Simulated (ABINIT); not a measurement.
An input for ABINIT 10.8.3 (RbCdF3 (Pm-3m)):

```
acell 3*1.0 Angstrom
rprim 
  4.424980730000 0.000000000000 0.000000000000
  0.000000000000 4.424980730000 0.000000000000
  0.000000000000 0.000000000000 4.424980730000
ntypat 3
znucl 37 48 9
natom 5
typat 1 2 3 3 3
xred 
  0.000000000000 0.000000000000 0.000000000000
  0.500000000000 0.500000000000 0.500000000000
  0.000000000000 0.500000000000 0.500000000000
  0.500000000000 0.000000000000 0.500000000000
  0.500000000000 0.500000000000 0.000000000000
pp_dirpath "pseudos"
pseudos "Rb.upf, Cd.upf, F.upf"
ecut 47
ngkpt 2 2 2
nshiftk 1
shiftk 0 0 0
kptopt 1
chksymbreak 0
iscf -2
irdden 1
istwfk *1
nband 90
nbdbuf 8
tolwfr 1e-09
nstep 60
prtvol 0
indata_prefix "in"
outdata_prefix "out"
tmpdata_prefix "tmp"
```

```sh
OMP_NUM_THREADS=1 mpirun -n 8 abinit run.abi > log
```

Question: How long will it take on 8 MPI ranks of Arm Neoverse V1, shared host, and how much memory?

It took 39 s; on shared hardware allow 19 s to 78 s. Peak host memory was 0.63 GiB.

[Paths, hosts, dates, memory and timing lines, banners, echoed tables and standing remarks are left out of the program output.]

[Logs are printed without paths, hosts, clocks, repeated set-up lines and the standing remarks that a program may print on its own settings, such as how far it seeks lower states.]

[Runs of the session that timed out or met a known fault of the program may be left out.]

[Hosts, paths, dates, database ids (printed as entryN), source tags and the programs' standing remarks are cut or masked in the printed files.]

[G0W0 gaps are taken among the corrected bands and points alone; a level outside them can change the order at an edge.]

[Where the unnamed code stands beside ABINIT at settings called matched, ABINIT's density can come from a denser mesh and the files from another edition; pairs whose starting gaps differed by over 0.03 eV were left out, so agreement reads better than it is.]
